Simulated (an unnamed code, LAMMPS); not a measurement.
**How settings change the result for liquid CsBr at 1100 K (100 atoms)**

One fixed geometry of liquid CsBr at 1100 K (100 atoms) is solved on a ladder of settings. A setting counts as converged where the r.m.s. difference of forces stays under 1 % of the r.m.s. force.

Calculated with the unnamed code; Kohn-Sham DFT, PBE, PAW (set soft_2), plane waves.

## (1) Set-up

The cell holds 100 atoms: 50 Cs and 50 Br. Cell: a = 17.749 Å, b = 17.749 Å, c = 17.749 Å, α = 90.0°, β = 90.0°, γ = 90.0°. 100 atoms (50 Cs, 50 Br) placed at random at 3.16 g/cm³, melted at 1800 K for 10 ps at fixed volume with the Lennard-Jones and Coulomb ion parameters for SPC/E (Joung and Cheatham, J. Phys. Chem. B 112, 9020 (2008)), full charges. Snapshot at the end of a hold of 20 ps at 1100 K and fixed volume.

Limits known from the start: The network of bonds at the start is that of the classical potential that made the cell, and needn't be the one that DFT or experiment would give. The ion parameters were fitted for water, not for melts, so the starting structure of this cell may lie well off the real melt's. The Brillouin zone is sampled at Γ only, in a cell whose shortest periodic width is 18 Å. No spin–orbit coupling is included, so levels derived from the heavy atoms are approximate.

## (2) Making the structure

A classical potential supplies the starting structure, since it reaches far longer times than DFT.

This step: classical MD, Lennard-Jones and Coulomb ion parameters for SPC/E (Joung and Cheatham, J. Phys. Chem. B 112, 9020 (2008)), full charges (LAMMPS 22 Jul 2025 - Update 4).

File in.lmp:

```
# melt-quench of Cs50Br50
units metal
atom_style charge
boundary p p p
region box block 0 17.7490 0 17.7490 0 17.7490
create_box 2 box
mass 1 132.9055   # Cs
mass 2 79.9040   # Br
create_atoms 1 random 50 223293 NULL overlap 2.2 maxtry 2000
create_atoms 2 random 50 223300 NULL overlap 2.2 maxtry 2000
pair_style lj/cut/coul/long 9.0
pair_modify mix arithmetic tail yes
pair_coeff 1 1 0.003897 3.6010   # Cs
pair_coeff 2 2 0.001169 4.9017   # Br
set type 1 charge 1
set type 2 charge -1
kspace_style pppm 1.0e-4
neigh_modify delay 0 every 1 check yes
thermo_style custom step time temp pe press density
thermo_modify norm yes
timestep 0.002
thermo 100
min_style cg
minimize 1e-4 1e-4 200 2000
reset_timestep 0
velocity all create 1800 223294 mom yes dist gaussian
fix lim all nve/limit 0.05
fix lan all langevin 1800 1800 0.2 223295 zero yes
thermo 500
run 1000 post no
unfix lim
unfix lan
thermo 833
fix md all nvt temp 1800 1800 0.2
run 5000 post no
unfix md
thermo 833
fix md all nvt temp 1800 1100 0.2
run 2500 post no
unfix md
compute msd all msd com yes
thermo 2500
fix md all nvt temp 1100 1100 0.2
run 10000 post no
print "== T1100: mean square displacement over the hold $(c_msd[4]:%.2f) A^2"
unfix md
uncompute msd
write_dump all custom T1100.dump id type xs ys zs modify sort id
```

Run with:

```
$ lmp -in in.lmp -log none -nocite
```

Numbers of over 12 decimals in the logs are rounded to 6 here.

What it wrote:

```text
LAMMPS (22 Jul 2025 - Update 4)
Created orthogonal box = (0 0 0) to (17.749 17.749 17.749)
Created 50 atoms
Created 50 atoms
PPPM initialization ...
  G vector (1/distance) = 0.30818446
  grid = 12 12 12
  estimated relative force accuracy = 5.7482411e-05
   Step          Time           Temp          PotEng         Press         Density
         0   0              0              4.1578224      554168.33      3.1600096
       100   0.2            0             -3.2612343     -5635.7327      3.1600096
       111   0.222          0             -3.2661837     -5156.48        3.1600096
Minimization stats:
  Stopping criterion = energy tolerance
  Energy initial, next-to-last, final =
      4.15782243133785  -3.26597843065977  -3.26618369491386
  Force two-norm initial, final = 810.41827 0.23341233
  Iterations, force evaluations = 111 123
[... 8 lines left out ...]
      2499   4.998          1741.3152     -3.0426587      8206.8348      3.1600096
      3332   6.664          1802.0745     -3.0472557      6154.3884      3.1600096
      4165   8.33           1723.2751     -3.0332757      9782.824       3.1600096
      4998   9.996          2052.5717     -3.0206097      8774.1914      3.1600096
[... 2 lines left out ...]
   Step          Time           Temp          PotEng         Press         Density
[... 5 lines left out ...]
   Step          Time           Temp          PotEng         Press         Density
[... 2 lines left out ...]
     12500   25             1199.572      -3.1190023      3704.3429      3.1600096
     15000   30             1262.4728     -3.0953441      4076.8815      3.1600096
     17500   35             1147.7198     -3.1053769      4212.4792      3.1600096
     18500   37             1049.7578     -3.1149158      1973.5299      3.1600096
== T1100: mean square displacement over the hold 41.90 A^2
```

## (3) Plane-wave single point

The first run fixes the reference, at a cutoff of 420 eV.

File input.yaml:

```yaml
crystal:
  lattice:
    - [17.749, 0.0, 0.0]
    - [0.0, 17.749, 0.0]
    - [0.0, 0.0, 17.749]
  atoms:
    - { symbol: Cs, position: [0.84343, 0.4374, 0.21758] }
    - { symbol: Cs, position: [0.00939, 0.74672, 0.74134] }
    - { symbol: Cs, position: [0.65088, 0.83328, 0.21656] }
    - { symbol: Cs, position: [0.65754, 0.949, 0.50936] }
    - { symbol: Cs, position: [0.47543, 0.04276, 0.67444] }
    - { symbol: Cs, position: [0.3217, 0.89073, 0.72258] }
    - { symbol: Cs, position: [0.40125, 0.24104, 0.79919] }
    - { symbol: Cs, position: [0.10076, 0.93984, 0.2109] }
    - { symbol: Cs, position: [0.06177, 0.47285, 0.53986] }
    - { symbol: Cs, position: [0.59994, 0.17897, 0.39232] }
    - { symbol: Cs, position: [0.64047, 0.34558, 0.90448] }
    - { symbol: Cs, position: [0.48038, 0.35506, 0.60928] }
    - { symbol: Cs, position: [0.30448, 0.22262, 0.22125] }
    - { symbol: Cs, position: [0.04372, 0.1866, 0.14423] }
    - { symbol: Cs, position: [0.13875, 0.48969, 0.94466] }
    - { symbol: Cs, position: [0.83766, 0.13102, 0.74965] }
    - { symbol: Cs, position: [0.11724, 0.44584, 0.22952] }
    - { symbol: Cs, position: [0.57113, 0.22878, 0.11173] }
    - { symbol: Cs, position: [0.35122, 0.86032, 0.383] }
    - { symbol: Cs, position: [0.06247, 0.69729, 0.03533] }
    - { symbol: Cs, position: [0.74996, 0.84243, 0.84489] }
    - { symbol: Cs, position: [0.49925, 0.06359, 0.96591] }
    - { symbol: Cs, position: [0.79741, 0.33291, 0.53854] }
    - { symbol: Cs, position: [0.8272, 0.28486, 0.94617] }
    - { symbol: Cs, position: [0.80454, 0.68021, 0.58216] }
    - { symbol: Cs, position: [0.941, 0.99516, 0.96695] }
    - { symbol: Cs, position: [0.3549, 0.39074, 0.07415] }
    - { symbol: Cs, position: [0.34047, 0.51987, 0.77074] }
    - { symbol: Cs, position: [0.58017, 0.5593, 0.08431] }
    - { symbol: Cs, position: [0.87138, 0.51564, 0.79488] }
    - { symbol: Cs, position: [0.0527, 0.32391, 0.74712] }
    - { symbol: Cs, position: [0.37088, 0.70744, 0.18886] }
    - { symbol: Cs, position: [0.4589, 0.82743, 0.90584] }
    - { symbol: Cs, position: [0.11672, 0.95971, 0.42701] }
    - { symbol: Cs, position: [0.65567, 0.64222, 0.42107] }
    - { symbol: Cs, position: [0.32638, 0.47504, 0.36344] }
    - { symbol: Cs, position: [0.48684, 0.7037, 0.6288] }
    - { symbol: Cs, position: [0.81415, 0.12695, 0.26322] }
    - { symbol: Cs, position: [0.45111, 0.02625, 0.24666] }
    - { symbol: Cs, position: [0.60949, 0.42249, 0.23689] }
    - { symbol: Cs, position: [0.12231, 0.70874, 0.54531] }
    - { symbol: Cs, position: [0.97041, 0.63834, 0.32506] }
    - { symbol: Cs, position: [0.13347, 0.24462, 0.93162] }
    - { symbol: Cs, position: [0.2384, 0.901, 0.97453] }
    - { symbol: Cs, position: [0.64131, 0.57182, 0.78866] }
    - { symbol: Cs, position: [0.80722, 0.70405, 0.09672] }
    - { symbol: Cs, position: [0.0239, 0.20194, 0.4232] }
    - { symbol: Cs, position: [0.04077, 0.04451, 0.70189] }
    - { symbol: Cs, position: [0.87529, 0.91589, 0.41293] }
    - { symbol: Cs, position: [0.28095, 0.13991, 0.47391] }
    - { symbol: Br, position: [0.16209, 0.34065, 0.08157] }
    - { symbol: Br, position: [0.26859, 0.35504, 0.83591] }
    - { symbol: Br, position: [0.11174, 0.04415, 0.04056] }
    - { symbol: Br, position: [0.19662, 0.80855, 0.15489] }
    - { symbol: Br, position: [0.87697, 0.80091, 0.96358] }
    - { symbol: Br, position: [0.08535, 0.56757, 0.71514] }
    - { symbol: Br, position: [0.39549, 0.69947, 0.80649] }
    - { symbol: Br, position: [0.98428, 0.3218, 0.57242] }
    - { symbol: Br, position: [0.81586, 0.6797, 0.74957] }
    - { symbol: Br, position: [0.89406, 0.96173, 0.78276] }
    - { symbol: Br, position: [0.1476, 0.58774, 0.4064] }
    - { symbol: Br, position: [0.43433, 0.0127, 0.48015] }
    - { symbol: Br, position: [0.77465, 0.46444, 0.93413] }
    - { symbol: Br, position: [0.89463, 0.15995, 0.03802] }
    - { symbol: Br, position: [0.56987, 0.86043, 0.73569] }
    - { symbol: Br, position: [0.71301, 0.59364, 0.21723] }
    - { symbol: Br, position: [0.93701, 0.8242, 0.2702] }
    - { symbol: Br, position: [0.99649, 0.39356, 0.90081] }
    - { symbol: Br, position: [0.3916, 0.21008, 0.03283] }
    - { symbol: Br, position: [0.98415, 0.05474, 0.29604] }
    - { symbol: Br, position: [0.30239, 0.80125, 0.55045] }
    - { symbol: Br, position: [0.18101, 0.33742, 0.35059] }
    - { symbol: Br, position: [0.38884, 0.51186, 0.57897] }
    - { symbol: Br, position: [0.3772, 0.17362, 0.6255] }
    - { symbol: Br, position: [0.12834, 0.10046, 0.54331] }
    - { symbol: Br, position: [0.73519, 0.30923, 0.19398] }
    - { symbol: Br, position: [0.36018, 0.02087, 0.84873] }
    - { symbol: Br, position: [0.96135, 0.58756, 0.13878] }
    [... 16 atom lines left out ...]
    - { symbol: Br, position: [0.4811, 0.23317, 0.27121] }
    - { symbol: Br, position: [0.98826, 0.81548, 0.52721] }
    - { symbol: Br, position: [0.63713, 0.16044, 0.91383] }
    - { symbol: Br, position: [0.77647, 0.06803, 0.4443] }
    - { symbol: Br, position: [0.97569, 0.32464, 0.27961] }
    - { symbol: Br, position: [0.63121, 0.1158, 0.58109] }
kpoints:
  mp_grid: { grid: [1, 1, 1] }
hamiltonian:
  xc: pbe
scf:
  occupations: { method: fermi_dirac, width: 0.05 }
output:
  forces: true
  stress: true
  populations: true
  dos:
    method: { smearing: { sigma: 0.1 } }
    de: 0.1
    projected: { site_lists: { Br: [Br], Cs: [Cs] } }
  eigenvalues: true
  write_density: true
  write_potential: true
  volumetric_format: npy
```

Run with:

```
$ dft run input.yaml --threads 8 --pin off --max-ram 15872MiB --backend cpu --events-out ev --progress --plain --runs-dir out
```

What it wrote:

```text
Engine: dft, aarch64-unknown-linux-gnu
Pseudopotentials: kind: paw
Pseudopotential: Cs, paw, valence charge 9, recommended cutoff 420 eV (normal), Cs.paw
Pseudopotential: Br, paw, valence charge 7, recommended cutoff 420 eV (normal), Br.paw
[... 5 lines on functional and potentials left out ...]
Crystal: 100 atoms, lattice volume = 5591.414 Å³
Basis set: ecut = 420 eV, 109127 PW (Γ), exchange–correlation on 240×240×240 points (8 copies of the dense FFT grid, shifted against one another)
Bands: 500, of which v1, the nominal top of the filled ones, is band 400 counted from 1 (399 counted from 0)
Symmetry: 1 space group operations
Space group: P1 (ITA 1), of the structure as read, at distance tolerance 1.8e-4 Å
k-points: 1
[... 5 lines on functional and potentials left out ...]
Initial density: superposition of atomic densities (neutral atoms: chi_scale 0, normalization atom), corrected by the library's trained network
Initial wavefunctions: pseudopotential atomic-orbital guess
Functional: x = pbe(κ = 0.804, μ = 0.219515), c = pbe(β = 0.066725)
SCF iter   1: F=—  HF=-422854.407156 eV  |F-HF|=—  |Δ(HF+E_count)|=         —  Δρ=7.41e-4  dr2=1.22e-1  ethr=1.77e-3  ⟨swp⟩=10.0  Hψ=2777  notcnv=0  defer=55
preconditioner: auto → Resta (q_TF=auto, 1.973 Å⁻¹)  ε∞=2.6  [insulator: Δε(μ)=3.015 eV  Ē_g=10.411 eV  σ=0.050 eV  W_gap=1.00  n_scr=738 (ndim 8)  ℏωp=13.1 eV  f_vac=0.221  D(μ)=0.00/eV (n_scr^D=0)  ε∞_Penn≈2.6]
SCF iter   2: F=—  HF=-422854.383412 eV  |F-HF|=—  |Δ(HF+E_count)|=   2.37e-2  Δρ=3.43e-4  dr2=2.59e-2  ethr=1.53e-5  ⟨swp⟩=2.0  Hψ=931  notcnv=0  defer=87
SCF iter   3: F=—  HF=-422854.381955 eV  |F-HF|=—  |Δ(HF+E_count)|=   1.46e-3  Δρ=1.16e-4  dr2=2.93e-3  ethr=3.24e-6  ⟨swp⟩=2.0  Hψ=586  notcnv=0  defer=87
SCF iter   4: F=—  HF=-422854.382149 eV  |F-HF|=—  |Δ(HF+E_count)|=   1.94e-4  Δρ=4.03e-5  dr2=1.80e-4  ethr=3.66e-7  ⟨swp⟩=2.0  Hψ=806  notcnv=0  defer=87
SCF iter   5: F=—  HF=-422854.382203 eV  |F-HF|=—  |Δ(HF+E_count)|=   5.40e-5  Δρ=1.10e-5  dr2=1.37e-5  ethr=2.24e-8  ⟨swp⟩=2.0  Hψ=744  notcnv=0  defer=87
SCF iter   6: F=—  HF=-422854.382540 eV  |F-HF|=—  |Δ(HF+E_count)|=   3.38e-4  Δρ=2.95e-6  dr2=8.05e-7  ethr=1.72e-9  ⟨swp⟩=2.0  Hψ=850  notcnv=0  defer=94
SCF iter   7: F=-422854.382541 eV  HF=-422854.382541 eV  |F-HF|=1.39e-8  |Δ(HF+E_count)|=   5.52e-7  Δρ=8.25e-7  dr2=8.87e-8  ethr=1.25e-11  ⟨swp⟩=25.0  Hψ=5108  notcnv=0
SCF 1 converged in 7 iterations: F = -422854.382541 eV  dr2 = 8.87e-8
  greatest PAW one-centre occupation: 0.926 electrons in one spin orbital (limit 2), on the Cs atom at site 24 (counted from 0), in its partial waves of l = 0
WARN: The input density's exchange-correlation potential varies sharply where the density is thin. Do not read a vacuum level from v_tot or v_xc, or from such a field of the output density. On a cell that repeats whose density bears no net charge and no dipole along the vacuum's axis use v_es (v_loc + v_h of the components); [...]
SCF converged after 7 iterations
Free energy (F): -422854.382541 eV
Harris-Foulkes:  -422854.382541 eV  (|F-HF|=1.39e-8)
Internal energy: -422854.382541 eV  (E = F + TS)
E sigma→0 (E₀):  -422854.382541 eV
Fermi energy:    2.763155 eV
--- Per-component energies (eV) ---
  E_band       = -4863.632269
  E_kinetic    = 13887.048341
  E_local      = -34508.509596  (includes V_loc(G=0)·N_el)
  E_nonlocal   = 5026.577401
  E_hartree    = 11967.843459
  E_xc         = -22010.697538
  E_vxc        = -11589.774851  (∫ρ·V_xc dr)
  E_paw        = -365666.533040  (= ΣΔE_a)
  E_vpaw       = -1614.656573  (= ΣTr[D̂ρ^β])
  E_aug_tail   = -0.000080  (compensation charges beyond the density's cutoff)
  E_ewald      = -31550.111489
  E_smearing   = -0.000000  (= −TS)
  E_closure    = -0.000000  (closes the sum)
  Σ components = -422854.382541   (vs F -422854.382541, Δ=0.00e0)
--- Forces (eV/Å), atoms counted from 1 ---
  atom   1  Cs     0.67821731     1.08751997     0.05405157
  atom   2  Cs    -0.21139593     0.27004136     0.09848031
  atom   3  Cs     0.45322890     0.20258021    -0.52617411
  atom   4  Cs    -0.89874914     0.24146669     0.44822415
  atom   5  Cs     0.92213482    -0.81908601     0.09282540
  atom   6  Cs     0.02419514    -0.44548086    -0.43629435
  atom   7  Cs     0.36378593    -0.26100524     0.41503886
  atom   8  Cs    -0.48568584     0.32840372    -0.13615507
  atom   9  Cs     0.61052387     0.62955204    -0.20885784
  atom  10  Cs     0.48832142    -0.28206469     0.59982057
  atom  11  Cs    -0.07159637    -0.11776001    -1.02975816
  atom  12  Cs     0.35942911    -0.19199854    -0.30432615
  atom  13  Cs    -0.54092614    -0.04706123    -0.12128369
  atom  14  Cs    -0.00963490     0.31183033     0.39424491
[...]
atom  99  Br    -0.08784790    -0.38391194     0.03604699
  atom 100  Br    -0.10031851     0.58108805     0.52007258
  max |Σ_I F_I| component: 7.89e-5 eV/Å
--- Stress (GPa, compression-positive) ---
        1.672980      -0.036409      -0.075331
       -0.036409       1.729527       0.142721
       -0.075331       0.142721       1.425953
  P = ⅓ Tr σ = 1.6095 GPa (16.095 kbar)
--- Band table (eV) ---
  k-point 0: bands = ["-20.1467", "-19.9496", "-19.8879", "-19.8133", [... 484 levels ...], "6.8195", "6.8564", "6.8596", "6.8803", "6.8854", "6.8893", "6.9198", "6.9364", "6.9488", "6.9567", "6.9699", "6.9851"]
--- Löwdin populations: 100 sites ---
  site symbol       q [e]
     0     Cs      8.1985
     1     Cs      8.2020
     2     Cs      8.1873
[...]
99     Br      7.7266
  spilling = 0.005353 (of n_electrons = 800.000000)
```

Wall time 59 s (8 threads of Arm Neoverse V2, shared host); peak memory 6.8 GiB.

The column dr2 measures how far the density is from self-consistency, as an energy; F and HF (Harris–Foulkes) agree once it is small.

The program notes that the exchange-correlation potential is rough where the density is thin.

Read from the output:

| Quantity | Value |
| --- | --- |
| free energy | -422854.3825 eV |
| free energy per atom | -4228.5438 eV/atom |
| SCF cycles | 7 |
| pressure | 1.609 GPa |
| r.m.s. force component | 0.474 eV/Å |
| longest force | 1.696 eV/Å |
| Fermi energy | 2.763 eV |
| gap (highest filled to lowest empty level) | 2.929 eV |
| spilling of the projection | 0.005353 |

The r.m.s. force component of 0.47 eV/Å and the pressure of 1.6 GPa set the scale for the differences below.

## (4) Functional BLYP

BLYP pairs Becke exchange with LYP correlation, a common choice for molecules and liquids; it tends to underbind solids.

This step: Kohn-Sham DFT, BLYP, PAW (set soft_2), plane waves (unnamed code).

input.yaml, the sections that differ from step 3:

```yaml
hamiltonian:
  xc: blyp
output:
  forces: true
  stress: true
  populations: intrinsic
  dos:
    method: { smearing: { sigma: 0.08 } }
    de: 0.1
    projected: { site_lists: { Br: [Br], Cs: [Cs] } }
  eigenvalues: true
# crystal, kpoints, scf: as in step 3
```

What it wrote:

```text
[...]
Crystal: 100 atoms, lattice volume = 5591.414 Å³
Basis set: ecut = 420 eV, 109127 PW (Γ), exchange–correlation on 240×240×240 points (8 copies of the dense FFT grid, shifted against one another)
Bands: 500, of which v1, the nominal top of the filled ones, is band 400 counted from 1 (399 counted from 0)
Symmetry: 1 space group operations
[...]
k-points: 1
[...]
SCF iter   1: F=—  HF=-424371.869841 eV  |F-HF|=—  |Δ(HF+E_count)|=         —  Δρ=2.68e-3  dr2=4.98e-1  ethr=1.77e-3  ⟨swp⟩=10.0  Hψ=2777  notcnv=0  defer=56
[...]
SCF iter   7: F=—  HF=-424371.715715 eV  |F-HF|=—  |Δ(HF+E_count)|=   2.87e-6  Δρ=1.34e-6  dr2=2.29e-7  ethr=2.70e-10  ⟨swp⟩=2.0  Hψ=806  notcnv=0  defer=94
SCF iter   8: F=-424371.715715 eV  HF=-424371.715715 eV  |F-HF|=1.94e-8  |Δ(HF+E_count)|=   1.67e-7  Δρ=3.69e-7  dr2=2.30e-8  ethr=1.25e-11  ⟨swp⟩=19.0  Hψ=3180  notcnv=0
SCF 1 converged in 8 iterations: F = -424371.715715 eV  dr2 = 2.30e-8
[...]
SCF converged after 8 iterations
Free energy (F): -424371.715715 eV
[...]
Internal energy: -424371.715715 eV  (E = F + TS)
E sigma→0 (E₀):  -424371.715715 eV
Fermi energy:    3.045113 eV
[...]
Σ components = -424371.715715   (vs F -424371.715715, Δ=0.00e0)
--- Forces (eV/Å), atoms counted from 1 ---
  atom   1  Cs     0.74069466     1.20410109     0.05471125
  atom   2  Cs    -0.23009602     0.30058648     0.12989043
  atom   3  Cs     0.57033987     0.25397037    -0.58552859
  atom   4  Cs    -1.00294694     0.19065541     0.50081965
[...]
atom 100  Br    -0.07714387     0.69877222     0.62523154
  max |Σ_I F_I| component: 2.26e-5 eV/Å
--- Stress (GPa, compression-positive) ---
        2.451237      -0.031514      -0.077725
       -0.031514       2.531351       0.139828
       -0.077725       0.139828       2.174157
  P = ⅓ Tr σ = 2.3856 GPa (23.856 kbar)
--- Band table (eV) ---
[...]
--- intrinsic populations: 100 sites ---
  site symbol       q [e]
     0     Cs      8.1924
     1     Cs      8.1925
     2     Cs      8.1744
[...]
99     Br      7.8185
  spilling = -0.000000 (of n_electrons = 800.000000)
```

Run time: 56 s. Hardware: 8 threads; peak memory 6.8 GiB.

Forces differ from the reference by 64 meV/Å r.m.s., 13 % of their size; the pressure by +0.78 GPa and the gap by -0.025 eV.

(Part 1 of 3 ends here.)

[Logs are printed without paths, hosts, clocks, repeated set-up lines and the standing remarks that a program may print on its own settings, such as how far it seeks lower states.]

[Hosts, paths, dates, database ids (printed as entryN), source tags and the programs' standing remarks are cut or masked in the printed files.]
